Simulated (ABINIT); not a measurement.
Related calculations, starting from Diamond (Fd-3m, 2 atoms a cell).

It takes space group Fd-3m (No. 227, cubic). Conventional cell: a = 3.567 Å, b = 3.567 Å, c = 3.567 Å, α = 90.00°, β = 90.00°, γ = 90.00°. Nearest to C lie 4 C at 1.54 Å.

```xyz
2
Lattice="0.0000 1.7834 1.7834 1.7834 0.0000 1.7834 1.7834 1.7834 0.0000" Properties=species:S:1:pos:R:3 pbc="T T T"
C     0.0000    0.0000    0.0000
C     0.8917    0.8917    0.8917
```

The cell and positions come from the Crystallography Open Database and are kept as given unless a step says otherwise.

One G0W0 run on LDA (8×8×8 mesh, 66 bands, screening to 244.9 eV, Godby-Needs plasmon pole) corrected all points of the mesh. The rows give the lowest empty level at some of them and its correction, each set counted from its own valence top. Program: ABINIT 10.8.3.

| k point | LDA level (eV) | correction (eV) |
| --- | --- | --- |
| (0.375, 0.375, 0.000) | 4.142 | 1.474 |
| (0.375, 0.250, 0.000) | 5.172 | 1.587 |
| (0.500, 0.250, 0.000) | 6.068 | 1.603 |
| (-0.125, 0.125, 0.000) | 6.715 | 1.912 |
| (-0.250, 0.125, 0.000) | 8.082 | 1.979 |
| (-0.250, 0.500, 0.250) | 10.5 | 1.863 |

Q: Fit the values against the LDA level by a straight line and predict the withheld point, (-0.375, 0.375, 0.125) (LDA level = 7.497). How good is the prediction?

Least squares: the means are x = 6.779 and y = 1.736 eV; Σ(x − x̄)(y − ȳ) = 1.802 and Σ(x − x̄)² = 25.56, so the slope is 0.0705.

correction: 1.258 +0.0705 x eV, with an r.m.s. residual of 0.121 eV. It predicts 1.787 eV; the run gave 1.668 eV, a miss of −0.119 eV, 24 % of the range of the series. The form is too simple for this series.

A rigid shift has slope zero. Here the lowest empty band is stretched by 7.0 %, and over these points the correction spans 0.51 eV. The scatter about the line shows that the correction follows the character of each state, not its energy alone.

Limits: not at the basis limit.

Wall times in the study that this comes from, which may hold more runs than are used here (ABINIT, LDA, C, 2 atoms, cutoff 37 Ha), all on 8 MPI ranks of Arm Neoverse N1, shared host:

| run | k-mesh | bands | screening cutoff | frequencies | wall time |
| --- | --- | --- | --- | --- | --- |
| SCF | 10×10×10 | – | – | – | 3.5 s |
| states at fixed density | 8×8×8 | 74 | – | – | 8.1 s |
| screening | 8×8×8 | 66 | 9 Ha | plasmon pole | 77 s |
| G0W0 self-energy | 8×8×8 | 66 | 9 Ha | plasmon pole | 9.4 min |

Each time is that of one step. Some steps read the files of earlier runs, which need not all be listed here.

[Paths, hosts, dates, memory and timing lines, banners, echoed tables and standing remarks are left out of the program output.]

[Logs are printed without paths, hosts, clocks, repeated set-up lines and the standing remarks that a program may print on its own settings, such as how far it seeks lower states.]

[Runs of the session that timed out or met a known fault of the program may be left out.]

[Hosts, paths, dates, database ids (printed as entryN), source tags and the programs' standing remarks are cut or masked in the printed files.]

[G0W0 gaps are taken among the corrected bands and points alone; a level outside them can change the order at an edge.]

[Where the unnamed code stands beside ABINIT at settings called matched, ABINIT's density can come from a denser mesh and the files from another edition; pairs whose starting gaps differed by over 0.03 eV were left out, so agreement reads better than it is.]
